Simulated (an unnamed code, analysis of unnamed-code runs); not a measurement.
Computed results, one entry a study. Some values are withheld and marked by numbers in brackets.

### Vibrations at Li_i in LiBr (Fm-3m)

The cell holds 55 atoms: 28 Li and 27 Br. Cell: a = 11.686 Å, b = 11.686 Å, c = 11.686 Å, α = 60.0°, β = 60.0°, γ = 60.0°. It derives from LiBr (space group Fm-3m). Nearest the centre at fractional (0.917, 0.250, 0.250): Li55 at 0.01 Å, Br40 at 2.41 Å, Br44 at 2.41 Å, Br38 at 2.42 Å, Br2 at 2.42 Å, Li45 at 2.85 Å, Li3 at 2.86 Å, Li9 at 2.86 Å.

- method: plane-wave PAW DFT, PBE; finite-displacement force constants among the atoms nearest to a defect, the others at rest
- program: unnamed code
- settings: cutoff 420 eV, 1×1×1 k-mesh, smearing width 0.01 eV, host energy dense -1495.48 eV/atom, host miss at planned k 0.0360204 eV/atom, planned k 1x1x1 Gamma-centred, sites displaced 9, cell from the host's, relaxed in a run of its own
- cost: 1 run, 1.9 min in all on 4 threads of AMD EPYC 9R45 (Zen 5), shared host (the runs of this entry)
- notes: One k-point samples the zone, so gaps and level spacings can miss the band edges. Limits: harmonic modes at zero temperature, the far atoms held, one cell of 55 atoms sampled at the zone centre, and PBE’s own bond lengths, which move frequencies by a few per cent.
- atoms displaced: 9
- highest modes: [1]
- highest mode lies on: Li55, share 0.88

Fill in the bracketed values.

[1] highest modes (Li_i (8-fold void)): 408, 407, 406, 263 cm⁻¹. The highest mode among the displaced atoms lies at 408 cm⁻¹, with a share of 0.88 on Li55.

[Hosts, paths, dates, database ids (printed as entryN), source tags and the programs' standing remarks are cut or masked in the printed files.]
